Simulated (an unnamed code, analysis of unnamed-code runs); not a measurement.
# H_i (antibonding, by As) (0) in a 54-atom cell of AlAs (F-43m), part 2 of 2

How does the lattice of AlAs (F-43m) respond to H_i (antibonding, by As) at charge 0, and which states lie at the filling edge? The model is a cell of 54 host atoms with 1 H put in.

unnamed code; plane-wave PAW DFT, PBE; relaxation and single points of a defect supercell.

So far: Set-up; Relaxing the atoms, PBE.

**3. Single point**

Level of this step: plane-wave PAW DFT, PBE; single point of a neutral defect supercell on the structure relaxed with PBE; PAW set soft_1 (unnamed code).

The relaxed structure is kept and the sampling changed to a 2×2×2 shifted mesh. This run also reports how far each state near the gap is spread, and the spin density at the nuclei.

The sampling is now a 2×2×2 shifted mesh.

Input file q0_M1.point/input.yaml:

```yaml
crystal:
  checkpoint: "../q0_M1.relax_smeared.run"
  host: checkpoint
basis:
  ecutwfc: 420
  xc_grid: 2
hamiltonian:
  xc: pbe
  pseudopotentials: { kind: paw, paw: { folder: soft_1 } }
kpoints:
  mp_grid: { grid: [2, 2, 2], shift: [0.5, 0.5, 0.5] }
magnetization:
  spin_polarized: true
  initial_magnetization: 1
  spin_locking: { lock_magnetization: hard }
scf:
  occupations: { method: fermi_dirac, width: 0.01 }
  max_iter: 60
output:
  forces: true
  eigenvalues: true
  charged_corrections:
    epsilon: 9.51
    static_epsilon: 11.54
    defect_position: [0.468545, 0.468545, 0.261033]
  eigenstates: { localisation: true }
  populations: true
  efg: {}
  band_densities: [{ bands: [v1, v1] }, { bands: [c1, c1] }]
  write_density: true
  write_potential: true
  volumetric_format: npy
checkpoint:
  read: "../q0_M1.relax_smeared.run"
  write: "../q0_M1.point.run"
  compress: false
  write_wavefunctions: false
  write_every: 100000
```

The run is started by

```
$ dft run input.yaml --threads 4 --pin off --max-ram 7536MiB --backend cpu --events-out ev --progress --plain --runs-dir out
```

Numbers of over 12 decimals in the logs are rounded to 6 here.

Output:

```text
[...]
crystal.checkpoint: the structure is that of <dir>, a `relax` run, at its step 6: its result, under pbe at a charge of 0 e; 55 atoms read, 0 with a starting moment; crystal.structure_sha256 for this input is
[...]
Crystal: 55 atoms, lattice volume = 1268.332 Å³
Basis set: ecut = 420 eV, 24933 PW (Γ), exchange–correlation on 180×180×180 points (8 copies of the dense FFT grid, shifted against one another)
Bands: 299, of which v1, the nominal top of the filled ones, is band 244 counted from 1 (243 counted from 0)
Symmetry: 1 space group operations
[...]
k-points: 4 of 8 (time reversal used)
[...]
Stability of the state it starts from, as read at its close in the collinear treatment: not read negative (Ritz values of 1 − χ₀K, real part plus size of imaginary part, from 1.0 to 1.3, by its mixing steps under no symmetry); [...]
Starting moments: Σ|m| = 1 μB on 55 of 55 sites; this step starts from the density that it was given
[...]
iter 1 solved again at ethr=1.13e-4 eV; its pass at ethr=3.10e-3 eV (dr2=5.49e-1 eV) is discarded
[...]
SCF iter   9: F=-145668.466702 eV  HF=-145668.466702 eV  |F-HF|=6.00e-9  |Δ(HF+E_count)|=   4.54e-9  Δρ=3.48e-7 (↑3.48e-7 ↓3.21e-7)  dr2=7.69e-9  dr2_m=1.85e-10  M=1.000 μB ∫|m|=1.077 μB  ethr=9.63e-12  ⟨swp⟩=8.1  Hψ=15222  notcnv=0
SCF 1 converged in 9 iterations: F = -145668.466702 eV  dr2 = 7.69e-9
[...]
SCF converged after 9 iterations
[...]
Magnetization: 1.0000 μB (244.0000 up, 243.0000 down)
Absolute magnetization: 1.0811 μB (∫|ρ↑−ρ↓|, with the PAW one-centre terms)
[...]
Per-site moments (μB) at R_I (Å): [(0.000354033, 1.022305), (0.000773535, 1.020728), (0.00103565, 1.021332), [... 52 left out ...]
Free energy (F): -145668.466702 eV
[...]
Internal energy: -145668.466702 eV  (E = F + TS)
E sigma→0 (E₀):  -145668.466702 eV
Fermi energy:    7.085130 (↑ 7.198682, ↓ 6.451853) eV
[...]
--- Forces (eV/Å), atoms counted from 1 ---
  atom   1  Al    -0.00993486    -0.01007361    -0.01372760
  atom   2  As     0.01098878     0.01103879    -0.03084720
  [... 23 atoms left out ...]
  atom  26  As    -0.08932358    -0.08949510    -0.06627699
  atom  27  Al     0.02782349     0.02787036    -0.09074872
  atom  28  As     0.36666375     0.36708980    -0.37149194
  [... 2 atoms left out ...]
  atom  31  Al    -0.00275864    -0.05979698    -0.00216233
  atom  32  As     0.07205968    -0.08946811     0.08921991
  atom  33  Al     0.08276797     0.01780984    -0.03469628
  [... 9 atoms left out ...]
  atom  43  Al    -0.06017534    -0.00280582    -0.00209932
  atom  44  As    -0.08958069     0.07196268     0.08931804
  atom  45  Al     0.01780346     0.08332173    -0.03471301
  [... 9 atoms left out ...]
  atom  55  H     -0.02504613    -0.02590669     0.04422163
  max |Σ_I F_I| component: 1.38e-5 eV/Å
--- PAW observables at the nuclei: V_zz in 10²¹ V/m², potentials from the cell's mean, atoms counted from 1 ---
  [... 50 lines on atoms farther from the defect left out ...]
  atom  26  As V_zz =    -1.789206   η = 0.4743   by run symmetry: allowed
            electrostatic potential = -4512.978670 V   contact ρ = 241349.450103 e/Å³   contact ρ_s (e/Å³): all electrons +0.192591, valence +0.192895
  atom  27  Al V_zz =    +0.789038   η = 0.2225   by run symmetry: allowed
[...]
atom  28  As V_zz =   +12.952252   η = 0.0388   by run symmetry: allowed
[...]
atom  31  Al V_zz =    -0.161848   η = 0.8117   by run symmetry: allowed
[...]
atom  32  As V_zz =    -2.028188   η = 0.3352   by run symmetry: allowed
[...]
atom  33  Al V_zz =    +0.740189   η = 0.3118   by run symmetry: allowed
[...]
atom  43  Al V_zz =    -0.162776   η = 0.8082   by run symmetry: allowed
[...]
atom  44  As V_zz =    -2.028054   η = 0.3359   by run symmetry: allowed
[...]
atom  45  Al V_zz =    +0.739779   η = 0.3103   by run symmetry: allowed
[...]
atom  55  H  V_zz =    +0.865092   η = 0.0001   by run symmetry: allowed
[...]
--- Band table (eV; the first three rows and the last of 8) ---
[...]
[... further k-points left out ...]
--- Löwdin populations: 55 sites ---
  site symbol       q [e]    m [muB]
     0     Al      2.6233     0.0009
     1     As     15.3256     0.0016
  [... 23 atoms left out ...]
    25     As     15.3182     0.0104
    26     Al      2.6236     0.0321
    27     As     15.1970     0.0065
  [... 2 atoms left out ...]
    30     Al      2.6239     0.0037
    31     As     15.3179     0.0116
    32     Al      2.6249     0.0321
  [... 9 atoms left out ...]
    42     Al      2.6239     0.0037
    43     As     15.3179     0.0116
    44     Al      2.6248     0.0322
  [... 9 atoms left out ...]
    54      H      1.0310     0.2274
  spilling = 0.002870 (of n_electrons = 487.000000)
--- Band densities, each state counted as filled ---
  window                                       electrons  max residual (eV)  cut levels
  bands: [v1, v1]                    1.000000 + 1.000000             2.0e-4           0
  bands: [c1, c1]                    1.000000 + 1.000000             4.4e-4           0
```

Wall time 5.6 min (4 threads of Arm Neoverse V2, shared host); peak memory 6.7 GiB; 22 min of CPU time.

In the SCF lines HF is the Harris–Foulkes energy and dr2 the Hartree energy of the density residual, in eV; the loop may stop once dr2 is under the threshold and the program's other checks hold. Hψ counts applications of the Hamiltonian.

Under PBE at a 2×2×2 shifted mesh the largest force component on this structure is 0.37 eV/Å, so it isn't at rest in these settings.

States next to the filling edge at the first k-point, on the run's own zero (eigenstates.tsv). The participation number counts the atoms that a state is spread over, of 55; bands count from 0.

```
spin  band  energy (eV)  occupation  participation  largest share on  share
down   237        5.100        1.00           44.6               As6   0.04
down   238        5.119        1.00           40.8              As32   0.04
down   239        5.263        1.00           43.5              As26   0.04
down   240        5.278        1.00           45.5               As2   0.03
down   241        5.624        1.00           41.8              As14   0.04
down   242        5.660        1.00           43.5               As2   0.03
down   243        7.244        0.00            9.7              Al29   0.24
down   244        7.744        0.00           49.3              Al27   0.03
down   245        7.787        0.00           47.5               Al3   0.03
down   246        7.789        0.00           48.9               Al5   0.03
down   247        7.857        0.00           49.1              Al25   0.03
  up   238        5.111        1.00           40.9              As32   0.04
  up   239        5.251        1.00           43.2              As54   0.04
  up   240        5.271        1.00           45.5               As2   0.03
  up   241        5.608        1.00           41.2              As14   0.04
  up   242        5.654        1.00           43.4               As8   0.03
  up   243        6.683        1.00            8.1              Al29   0.28
  up   244        7.729        0.00           49.3              Al27   0.03
  up   245        7.767        0.00           48.1               Al3   0.03
  up   246        7.774        0.00           49.5               Al5   0.03
  up   247        7.842        0.00           49.7              Al25   0.03
  up   248        8.022        0.00           50.8               Al1   0.03
```

Under PBE at the first k-point of a 2×2×2 shifted mesh, the highest filled state is spin up, spread over 8 of 55 atoms, and the lowest empty one, 0.56 eV above it, is spin down, spread over 10 of 55 atoms.

Löwdin populations of the atoms near the centre, and their excess over far atoms of the same element, which can also hold differences between inequivalent host sites (the log counts sites from 0):

```
atom  distance from the centre (Å)  electrons  excess
 H55                          0.52      1.031       -
As28                          1.11     15.197  -0.127
Al27                          2.53      2.624   0.000
Al45                          2.53      2.625   0.001
Al33                          2.53      2.625   0.001
As26                          2.96     15.318  -0.006
As44                          2.97     15.318  -0.006
As32                          2.97     15.318  -0.006
```

The largest moments in the atoms' spheres: Al29 0.12, H55 0.12, As12 0.01, As24 0.01, As30 0.01, Al45 0.01 μB.

Contact couplings A = (2/3) μ0 ge μB gN μN ρs / (2S h), for each element's most abundant magnetic isotope:

```
atom  isotope  distance from the centre (Å)  contact spin density (e/Å³)  A (MHz)
Al29     27Al                          4.04                         2.69    464.4
 H55       1H                          0.52                        0.542    359.1
As28     75As                          1.11                         2.02    230.2
Al45     27Al                          2.53                        0.442     76.4
Al33     27Al                          2.53                        0.441     76.2
Al27     27Al                          2.53                        0.437     75.4
As12     75As                          5.37                        0.584     66.5
As24     75As                          5.37                        0.583     66.4
As30     75As                          5.37                        0.519     59.0
 Al7     27Al                          5.37                        0.215     37.1
```

Spin density in the ac plane at fractional y = 0.469, through the centre, with atoms of As and H within 0.45 Å of it.

Ten even steps from '0' (-0.01 e/Å³) to '9' (0.17 e/Å³), each cell a mean:
```
0000000000000000000000000000000000
0000000000000000000000000000000000
0000000000000000000000000000000000
0000000000000000000000000000000000
0000000000000000000000000000000000
0000000000000000000000000000000000
0000000000000000000000000000000000
0000000000000000000000000000000000
0000000000000000000000000000000000
0000000011111000000000000000000000
0000000001121100000000000000000000
0000000000111100000000000000000000
0000000000000000000000000000000000
0000000000000000000000000000000000
0000000000000000000000000000000000
0000000000000000000000000000000000
0000000000000000000000000000000000
0000000000000001210000000000000000
0000000000000013983000000000000000
0000000000000001574200000000000000
0000000000000000122110000000000000
0000000000000000000000000000000000
0000000000000000000000000000000000
0000000000000000000000000000000000
```
Columns run along a (12.2 Å), rows up along c (12.2 Å). Atoms in or near the plane, at fractional coordinates: As at (0.43, 0.37), H at (0.49, 0.21).

Valence density in the ac plane at fractional y = 0.469, through the centre, with atoms of As and H within 0.45 Å of it. It is the smooth field of the valence electrons, not physical close to the nuclei.

Values in units of 1e0 e/Å³, 13 rows by 16 columns, each cell a mean:
```
0.1 0.2 0.2 0.1 0.1 0.1 0.2 0.2 0.1 0.1 0.1 0.1 0.2 0.2 0.1 0.1
0.1 0.1 0.0 0.0 0.1 0.1 0.1 0.0 0.0 0.1 0.1 0.1 0.1 0.0 0.1 0.1
0.7 0.5 0.1 0.0 0.1 0.5 0.7 0.2 0.0 0.1 0.4 0.8 0.3 0.1 0.0 0.2
1.1 2.6 0.4 0.1 0.1 0.5 2.8 0.8 0.1 0.1 0.3 2.0 1.5 0.2 0.1 0.2
0.2 0.4 0.3 0.1 0.1 0.1 0.3 0.4 0.2 0.1 0.1 0.2 0.4 0.2 0.1 0.1
0.1 0.1 0.1 0.1 0.1 0.1 0.1 0.1 0.1 0.1 0.1 0.1 0.1 0.0 0.1 0.1
0.4 0.2 0.0 0.0 0.1 0.2 0.1 0.0 0.0 0.1 0.3 0.4 0.1 0.0 0.0 0.2
1.4 2.2 0.3 0.1 0.1 0.5 2.4 0.7 0.1 0.1 0.4 2.2 1.3 0.2 0.1 0.2
0.3 0.8 0.4 0.1 0.1 0.3 4.1 3.2 0.3 0.1 0.1 0.5 0.7 0.3 0.1 0.1
0.1 0.1 0.1 0.1 0.1 0.1 0.3 0.7 0.4 0.1 0.1 0.1 0.1 0.1 0.1 0.1
0.2 0.1 0.0 0.0 0.1 0.2 0.2 0.3 0.4 0.1 0.2 0.2 0.1 0.0 0.0 0.2
1.1 1.3 0.2 0.0 0.1 0.7 1.6 0.3 0.1 0.1 0.4 1.5 0.7 0.1 0.1 0.2
0.7 1.8 0.5 0.1 0.1 0.4 1.9 0.8 0.2 0.1 0.2 1.2 1.5 0.3 0.1 0.1
```
Columns run along a (12.2 Å), rows up along c (12.2 Å). Atoms in or near the plane, at fractional coordinates: As at (0.43, 0.37), H at (0.49, 0.21).

Electrostatic potential energy in the ac plane at fractional y = 0.469, through the centre, with atoms of As and H within 0.45 Å of it. With pseudopotentials it is smooth inside the atoms' cores, unlike the true potential.

Ten even steps from '0' (-11 eV) to '9' (10 eV), each cell a mean:
```
8876678888888865788888888756788888
8999999988888999999988889999999888
8999999999889999999998889999999998
7889999999888899999998878899999998
2236899999732358999997412479999986
0131489999711313799998303226899985
2153058999840440489998612412799997
7410058888885100378888873102688888
8876578888888865788888888767888888
8999999998889999999988889999999888
8999999999989999999998889999999998
7789999999999999999998878899999998
2136899999987789999998412479999985
0231489999841125899998303216899985
2142068999840562379998612412799997
7410158888872387148888873102688888
8876678888887311037888888766888888
8999999988888863258888889999999888
8999999999889995017998889999999998
7889999999888898636998888999999998
2236899999732368999998522479999986
0121489999611213799998402226899985
2143068999840440489998612521699997
7410058888885100378888872001688888
```
Columns run along a (12.2 Å; values clipped at the 3rd and 97th percentile), rows up along c (12.2 Å). Atoms in or near the plane, at fractional coordinates: As at (0.43, 0.37), H at (0.49, 0.21).

**4. Results**

```yaml
charge: 0
total_moment: 1.00 μB, locked in the input
energy_gained_in_the_first_finished_relaxation_of_this_state_as_set_up: 1.18 eV, from the start as set up
largest_displacement_from_the_places_given_at_the_start: 0.51 Å
neighbours_of_h55: As 1.62, As 2.69, As 2.69, As 2.69, Al 2.71, Al 2.72, Al 2.72 Å
highest_filled_state_at_the_first_k_point: spin up, spread over 8 of 55 atoms
lowest_empty_state_at_the_first_k_point: 0.56 eV above it, spin down, spread over 10 of 55 atoms
```

In words: At charge 0 the cell relaxes by 1.18 eV from its start (a figure that depends in part on that start) in its first finished relaxation; after the last one (PBE) atoms stand up to 0.51 Å from the places given at the start; at the first k-point the highest filled state is spread over 8 of 55 atoms and the lowest empty one lies 0.56 eV above it. place-levels (PBE) holds charge 0 at 1 μB, and puts (+1/0) at 0.86 eV above the valence top, with a gap of 1.50 eV. The energy fell by 1.181 eV from the randomly displaced start; against the sites as typed, H55 ends farthest off, by 0.51 Å, once the mean shift is taken out. What this leaves open: PBE makes the gap too small and tends to spread out bound carriers; force components of up to 0.37 eV/Å remain in a run at the final settings.

[Logs are printed without paths, hosts, clocks, repeated set-up lines and the standing remarks that a program may print on its own settings, such as how far it seeks lower states.]

[Hosts, paths, dates, database ids (printed as entryN), source tags and the programs' standing remarks are cut or masked in the printed files.]

[A defect's name tells the site on which it was built; relaxed atoms can leave that site.]

[For some hosts the program warned that the k-mesh of the response run may be too coarse for force constants and the static dielectric constant; such warnings are not shown here.]
